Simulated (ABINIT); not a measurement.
# Cs (Im-3m): phonons and their coupling to the electrons, part 4 of 5

Aim: phonons of metallic Cs (Im-3m) and how strongly they couple to the electrons.

ABINIT 10.8.3; DFT LDA, scalar-relativistic, plane waves, PseudoDojo norm-conserving pseudopotentials.

So far. Step 7 (Dispersion): All branches are real along the path. Step 8 (Sums over the zone): At 300 K the heat capacity has reached 100 % of the Dulong-Petit value. The relaxed cell has a = 5.769 Å (conventional setting).

### Step 9. Levels on a dense mesh

The coupling is a sum over pairs of states at the Fermi level and needs a much denser mesh than the density does.

nscf.abi reads:

```
# bands on a dense mesh
iscf -2
getden_filepath "gso_DEN"
tolwfr 1.0d-16
nbdbuf 2
prtwf 1

# basis, mesh and filling
ecut 18.0
ngkpt 16 16 16
nshiftk 1
shiftk 0.0 0.0 0.0
istwfk *1
occopt 7
tsmear 0.01
nband 10
nstep 100
diemac 1000000.0
prtebands 0
prtgsr 0

# cell and atoms
acell 9.440841306 9.440841306 9.440841306
rprim 
    -0.5773502692 0.5773502692 0.5773502692
    0.5773502692 -0.5773502692 0.5773502692
    0.5773502692 0.5773502692 -0.5773502692
ntypat 1
znucl 55
natom 1
typat 1
xred 
    0.0 0.0 0.0
pp_dirpath "./pseudo"
pseudos "Cs.upf"
```

The run is started by

```console
$ OMP_NUM_THREADS=1 mpirun -n 4 abinit nscf.abi > nscf.log
```

Numbers of over 12 decimals in the logs are rounded to 6 here.

nscf.abo, the main output file:

```text
[banners, grids, parts of the stress and lines that vanish by symmetry left out]
- input  file    -> nscf.abi
- output file    -> nscf.abo
- root for input  files -> nscfi
[...]
Symmetries : space group Im -3 m (#229); Bravais cI (body-center cubic)
[...]
mpw =        2398          nfft =       64000          nkpt =         145
[...]
== DATASET  1 ==================================================================
[...]
cutoff_energies: {ecut:  18.0, pawecutdg:  -1.0, }
[...]
-outvars: echo values of variables after computation
            acell      9.4408413060E+00  9.4408413060E+00  9.4408413060E+00 Bohr
================================================================================
```

Elapsed: 31 s, on 4 MPI ranks of Arm Neoverse V1, shared host.

### Step 10. Coupling on the Fermi surface

The double-delta sum over the Fermi surface is done by tetrahedra, which need no width.

eph.abi reads:

```
# electron-phonon driver
optdriver 7
eph_task 1
getwfk_filepath "nscfo_WFK"
getddb_filepath "all_DDB"
getdvdb_filepath "all_DVDB"
ddb_ngqpt 4 4 4
eph_intmeth 2
eph_fsewin 0.15
symdynmat 0
dipdip 0
dipquad 0
quadquad 0
ph_ngqpt 12 12 12
ph_nqshift 1
ph_qshift 0.0 0.0 0.0
ph_intmeth 1
ph_smear 3.0 meV
ph_ndivsm 8
ph_nqpath 6
ph_qpath 
    0.0 0.0 0.0
    0.5 -0.5 0.5
    0.0 0.0 0.5
    0.0 0.0 0.0
    0.25 0.25 0.25
    0.5 -0.5 0.5
prtphdos 0

# basis, mesh and filling
ecut 18.0
ngkpt 16 16 16
nshiftk 1
shiftk 0.0 0.0 0.0
istwfk *1
occopt 7
tsmear 0.01
nband 10
nstep 100
diemac 1000000.0
prtebands 0
prtgsr 0

# cell and atoms
acell 9.440841306 9.440841306 9.440841306
rprim 
    -0.5773502692 0.5773502692 0.5773502692
    0.5773502692 -0.5773502692 0.5773502692
    0.5773502692 0.5773502692 -0.5773502692
ntypat 1
znucl 55
natom 1
typat 1
xred 
    0.0 0.0 0.0
pp_dirpath "./pseudo"
pseudos "Cs.upf"
```

The run is started by

```console
$ mrgdv merge all_DVDB dfpt_gammao_POT1 dfpt_qo_DS1_POT1 dfpt_qo_DS1_POT2 dfpt_qo_DS2_POT1 dfpt_qo_DS2_POT2 dfpt_qo_DS3_POT1 dfpt_qo_DS3_POT3 dfpt_qo_DS4_POT1 dfpt_qo_DS5_POT1 dfpt_qo_DS6_POT1 dfpt_qo_DS6_POT3 dfpt_qo_DS7_POT1
$ OMP_NUM_THREADS=1 mpirun -n 4 abinit eph.abi > eph.log
```

eph.abo, the main output file:

```text
[banners, grids, parts of the stress and lines that vanish by symmetry left out]
- input  file    -> eph.abi
- output file    -> eph.abo
- root for input  files -> ephi
- root for output files -> epho

 Symmetries : space group Im -3 m (#229); Bravais cI (body-center cubic)
================================================================================
 Values of the parameters that define the memory need of the present run
     intxc =       0    ionmov =       0      iscf =       7    lmnmax =       8
     lnmax =       8     mgfft =      40  mpssoang =       4    mqgrid =    3001
     natom =       1  nloc_mem =       1    nspden =       1   nspinor =       1
    nsppol =       1      nsym =      48    n1xccc =    2501    ntypat =       1
    occopt =       7   xclevel =       1
-    mband =          10        mffmem =           1         mkmem =          37
       mpw =        2398          nfft =       64000          nkpt =         145
================================================================================
================================================================================

--------------------------------------------------------------------------------
------------- Echo of variables that govern the present computation ------------
--------------------------------------------------------------------------------
-
- outvars: echo of selected default values
-   iomode0 =  0 , fftalg0 =312 , wfoptalg0 =  0
-
- outvars: echo of global parameters not present in the input file
-  max_nthreads =    1
-
 -outvars: echo values of preprocessed input variables --------
            acell      9.4408413060E+00  9.4408413060E+00  9.4408413060E+00 Bohr
              amu      1.32905430E+02
        ddb_ngqpt        4    4    4
           dipdip           0
          dipquad           0
             ecut      1.80000000E+01 Hartree
       eph_fsewin      1.50000000E-01 Hartree
-          fftalg         312
           istwfk        1    0    0    0    0    0    0    0    1    0
                         0    0    0    0    0    0    0    0    0    0
                         0    0    0    0    0    0    0    0    0    0
                         0    0    0    0    0    0    0    0    0    0
                         0    0    0    0    0    0    0    0    0    0
                       outvar_i_n : Printing only first  50 k-points.
              ixc       -1012
              kpt      0.00000000E+00  0.00000000E+00  0.00000000E+00
                       6.25000000E-02  0.00000000E+00  0.00000000E+00
                       1.25000000E-01  0.00000000E+00  0.00000000E+00
                       1.87500000E-01  0.00000000E+00  0.00000000E+00
                       [...]
                       outvar_i_n : Printing only first  50 k-points.
         kptrlatt       16    0    0      0   16    0      0    0   16
          kptrlen      1.51053461E+02
P           mkmem          37
            natom           1
            nband          10
            ngfft          40      40      40
             nkpt         145
            nstep         100
             nsym          48
           ntypat           1
              occ      2.000000  2.000000  2.000000  2.000000  1.000000  0.000000
                       0.000000  0.000000  0.000000  0.000000
                       2.000000  2.000000  2.000000  2.000000  1.000000  0.000000
                       0.000000  0.000000  0.000000  0.000000
                       [...]
                       prtocc : prtvol=0, do not print more k-points.
           occopt           7
        optdriver           7
       ph_intmeth        1
        ph_ndivsm           8
         ph_ngqpt       12   12   12
        ph_nqpath           6
         ph_smear      1.10247967E-04 Hartree
        prtebands           0
           prtgsr           0
         prtphdos           0
         quadquad           0
            rprim     -5.7735026920E-01  5.7735026920E-01  5.7735026920E-01
                       5.7735026920E-01 -5.7735026920E-01  5.7735026920E-01
                       5.7735026920E-01  5.7735026920E-01 -5.7735026920E-01
          spgroup         229
        symdynmat        0
           symrel      1  0  0   0  1  0   0  0  1      -1  0  0   0 -1  0   0  0 -1
                      -1 -1 -1   0  0  1   0  1  0       1  1  1   0  0 -1   0 -1  0
                       0  1  0   1  0  0  -1 -1 -1       0 -1  0  -1  0  0   1  1  1
                       0  0  1  -1 -1 -1   1  0  0       0  0 -1   1  1  1  -1  0  0
                       [...]
            typat      1
              wtk        0.00024    0.00293    0.00293    0.00293    0.00293    0.00293
                         0.00293    0.00293    0.00146    0.00586    0.01172    0.01172
                         0.01172    0.01172    0.01172    0.01172    0.00586    0.01172
                         0.01172    0.01172    0.01172    0.00586    0.00586    0.01172
                       [...]
                       outvars : Printing only first  50 k-points.
            znucl       55.00000

================================================================================

 chkinp: Checking input parameters for consistency.

================================================================================
== DATASET  1 ==================================================================
-   mpi_nproc: 4, omp_nthreads: 1 (-1 if OMP is not activated)

--- !DatasetInfo
iteration_state: {dtset: 1, }
dimensions: {natom: 1, nkpt: 145, mband: 10, nsppol: 1, nspinor: 1, nspden: 1, mpw: 2398, }
cutoff_energies: {ecut:  18.0, pawecutdg:  -1.0, }
electrons: {nelect:   9.00000000E+00, charge:   0.00000000E+00, occopt:   7.00000000E+00, tsmear:   1.00000000E-02, }
meta: {optdriver: 7, eph_task: 1, }
...

 mkfilename: getwfk from: nscfo_WFK

 mkfilename: getddb from: all_DDB

 mkfilename: getdvdb from: all_DVDB

- Reading GS states from WFK file: nscfo_WFK
- Reading DDB from file: all_DDB
- Reading DVDB from file: all_DVDB

  ==== Info on the Cryst% object ====
 Real(R)+Recip(G) space primitive vectors, cartesian coordinates (Bohr,Bohr^-1):
 R(1)= -5.4506723  5.4506723  5.4506723  G(1)=  0.0000000  0.0917318  0.0917318
 R(2)=  5.4506723 -5.4506723  5.4506723  G(2)=  0.0917318  0.0000000  0.0917318
 R(3)=  5.4506723  5.4506723 -5.4506723  G(3)=  0.0917318  0.0917318  0.0000000
 Unit cell volume ucvol=  6.4775415E+02 bohr^3
 Angles (23,13,12)=  1.09471221E+02  1.09471221E+02  1.09471221E+02 degrees
 Time-reversal symmetry is present
 Reduced atomic positions [iatom, xred, symbol]:
    1)    0.0000000  0.0000000  0.0000000  Cs

 DDB file with 8 blocks has been read.
- Cannot find dielectric tensor and Born effective charges in DDB file: all_DDB
 Values initialized with zeros.
- Cannot find quadrupole tensor in DDB file: all_DDB
 Values initialized with zeros.
       Homogeneous q point set in the B.Z.
 Grid q points  :       64
  1)   0.00000000E+00  0.00000000E+00  0.00000000E+00
  2)   2.50000000E-01  0.00000000E+00  0.00000000E+00
  3)   5.00000000E-01  0.00000000E+00  0.00000000E+00
  4)  -2.50000000E-01  0.00000000E+00  0.00000000E+00
  5)   0.00000000E+00  2.50000000E-01  0.00000000E+00
  6)   2.50000000E-01  2.50000000E-01  0.00000000E+00
  7)   5.00000000E-01  2.50000000E-01  0.00000000E+00
  8)  -2.50000000E-01  2.50000000E-01  0.00000000E+00
  9)   0.00000000E+00  5.00000000E-01  0.00000000E+00
 10)   2.50000000E-01  5.00000000E-01  0.00000000E+00
 11)   5.00000000E-01  5.00000000E-01  0.00000000E+00
 12)  -2.50000000E-01  5.00000000E-01  0.00000000E+00
 13)   0.00000000E+00 -2.50000000E-01  0.00000000E+00
 14)   2.50000000E-01 -2.50000000E-01  0.00000000E+00
[...]
58)   2.50000000E-01  5.00000000E-01 -2.50000000E-01
 59)   5.00000000E-01  5.00000000E-01 -2.50000000E-01
 60)  -2.50000000E-01  5.00000000E-01 -2.50000000E-01
 61)   0.00000000E+00 -2.50000000E-01 -2.50000000E-01
 62)   2.50000000E-01 -2.50000000E-01 -2.50000000E-01
 63)   5.00000000E-01 -2.50000000E-01 -2.50000000E-01
 64)  -2.50000000E-01 -2.50000000E-01 -2.50000000E-01

 The interatomic forces have been obtained

--- Pseudopotential description ------------------------------------------------
- pspini: atom type   1  psp file is ./pseudo/Cs.upf

   1.95185284E+02                                ecore*ucvol(ha*bohr**3)
--------------------------------------------------------------------------------

 Linear tetrahedron method.
 Mesh step:  10.0 (meV) with npts: 3197
 From emin: -24.1 to emax:   7.9 (eV)
 Number of k-points in the IBZ: 145
 Fermi level:   1.92594730E+00 (eV)
 Total electron DOS at Fermi level in states/eV:   1.45261829E+00
 Total number of electrons at eF:    9.0

- Writing electron DOS to file: epho_EDOS

 ==== Fermi surface info ====
 FS integration done with tetrahedron method
 Total number of k-points in the full mesh: 4096
 For spin: 1
    Number of BZ k-points close to the Fermi surface: 4096 [100.0 %]
    Maximum number of bands crossing the Fermi level: 6
    min band: 5
    Max band: 10

 q-point =    0.000000E+00    0.000000E+00    0.000000E+00
 Mode number    Frequency (Ha)  Linewidth (Ha)  Lambda(q,n)
    1        0.000000E+00    0.000000E+00    0.000000E+00
    2        0.000000E+00    0.000000E+00    0.000000E+00
    3        0.000000E+00    0.000000E+00    0.000000E+00

 q-point =    2.500000E-01    0.000000E+00    0.000000E+00
 Mode number    Frequency (Ha)  Linewidth (Ha)  Lambda(q,n)
    1        2.719693E-05    1.350201E-07    1.469963E+00
    2        7.661799E-05    2.495091E-07    3.422732E-01
    3        1.240281E-04    3.902738E-07    2.043041E-01

 q-point =    5.000000E-01    0.000000E+00    0.000000E+00
 Mode number    Frequency (Ha)  Linewidth (Ha)  Lambda(q,n)
    1        3.689228E-05    9.896916E-08    5.855673E-01
    2        1.080617E-04    1.386269E-07    9.559875E-02
    3        1.870346E-04    6.403107E-08    1.473990E-02

 q-point =    2.500000E-01    2.500000E-01    0.000000E+00
 Mode number    Frequency (Ha)  Linewidth (Ha)  Lambda(q,n)
    1        6.723670E-05    1.320164E-07    2.351599E-01
    2        1.255798E-04    2.480395E-08    1.266569E-02
    3        1.672889E-04    6.919481E-08    1.991073E-02

 q-point =    2.500000E-01    2.500000E-01    2.500000E-01
 Mode number    Frequency (Ha)  Linewidth (Ha)  Lambda(q,n)
[...]
q-point =   -2.500000E-01    2.500000E-01    2.500000E-01
 Mode number    Frequency (Ha)  Linewidth (Ha)  Lambda(q,n)
[...]
3        1.267533E-04    1.244516E-07    6.237778E-02

 q-point =    5.000000E-01    5.000000E-01    2.500000E-01
 Mode number    Frequency (Ha)  Linewidth (Ha)  Lambda(q,n)
    1        1.157744E-04    1.535341E-08    9.224178E-03
    2        1.399819E-04    1.805983E-08    7.421944E-03
    3        1.755738E-04    3.890697E-08    1.016380E-02

 q-point =    5.000000E-01    5.000000E-01    5.000000E-01
 Mode number    Frequency (Ha)  Linewidth (Ha)  Lambda(q,n)
    1        1.663225E-04    3.971853E-09    1.156216E-03
    2        1.663225E-04    3.972589E-09    1.156430E-03
    3        1.663225E-04    1.838825E-09    5.352863E-04

 lambda=   0.5650

== END DATASET(S) ==============================================================
================================================================================

 -outvars: echo values of variables after computation
            acell      9.4408413060E+00  9.4408413060E+00  9.4408413060E+00 Bohr
           etotal      0.0000000000E+00
            fcart      0.0000000000E+00  0.0000000000E+00  0.0000000000E+00
           strten      0.0000000000E+00  0.0000000000E+00  0.0000000000E+00
================================================================================
```

It took 1.7 min on 4 MPI ranks.

This step gave:

```yaml
electron_phonon_coupling_constant: 0.565
density_of_states_at_the_fermi_level: 1.453 states/eV/cell
logarithmic_mean_frequency_weighted_by_the_coupling: 14.4 K
```

Couplings of single modes at the solved wavevectors; frequencies and widths converted from Hartree. Mode couplings:

| q (fractions) | mode | frequency (cm⁻¹) | lambda | linewidth (GHz) |
| --- | --- | --- | --- | --- |
| 0.25 0 0 | 1 | 6 | 1.47 | 0.89 |
| 0.25 0 0 | 2 | 16.8 | 0.3423 | 1.64 |
| 0.25 0 0 | 3 | 27.2 | 0.2043 | 2.57 |
| 0.5 0 0 | 1 | 8.1 | 0.5856 | 0.65 |
| 0.5 0 0 | 2 | 23.7 | 0.0956 | 0.91 |
| 0.5 0 0 | 3 | 41 | 0.0147 | 0.42 |
| 0.25 0.25 0 | 1 | 14.8 | 0.2352 | 0.87 |
| 0.25 0.25 0 | 2 | 27.6 | 0.0127 | 0.16 |
| 0.25 0.25 0 | 3 | 36.7 | 0.0199 | 0.46 |
| 0.25 0.25 0.25 | 1 | 30.1 | 0.0432 | 0.66 |
| 0.25 0.25 0.25 | 2 | 30.1 | 0.0432 | 0.66 |
| 0.25 0.25 0.25 | 3 | 30.1 | 0.0413 | 0.63 |
| -0.25 0.25 0.25 | 1 | 24.7 | 0.0338 | 0.35 |
| -0.25 0.25 0.25 | 2 | 24.7 | 0.0338 | 0.35 |
| -0.25 0.25 0.25 | 3 | 27.8 | 0.0624 | 0.82 |
| 0.5 0.5 0.25 | 1 | 25.4 | 0.0092 | 0.1 |
| 0.5 0.5 0.25 | 2 | 30.7 | 0.0074 | 0.12 |
| 0.5 0.5 0.25 | 3 | 38.5 | 0.0102 | 0.26 |
| 0.5 0.5 0.5 | 1 | 36.5 | 0.0012 | 0.03 |
| 0.5 0.5 0.5 | 2 | 36.5 | 0.0012 | 0.03 |
| 0.5 0.5 0.5 | 3 | 36.5 | 5.00e-4 | 0.01 |

ω_log is not in the output file: it is worked out here from the mode couplings with the weights of the stars. The run also writes an interpolated α²F; it is smeared by 3 meV, which distorts soft spectra, and is not used here.

λ sums to 0.56 on the q mesh, where the acoustic modes at Γ count as zero; the strongest single coupling, 1.5, is that of mode 1 at q = (0.25 0 0) (the Gaussian sums give totals of 0.30 and 0.23), a spike that the Gaussian sums don't show.

[end of part 4 of 5]

[Host names and launcher messages were left out of these logs when they were recorded.]

[Logs are printed without paths, hosts, clocks, repeated set-up lines and the standing remarks that a program may print on its own settings, such as how far it seeks lower states.]

[Hosts, paths, dates, database ids (printed as entryN), source tags and the programs' standing remarks are cut or masked in the printed files.]
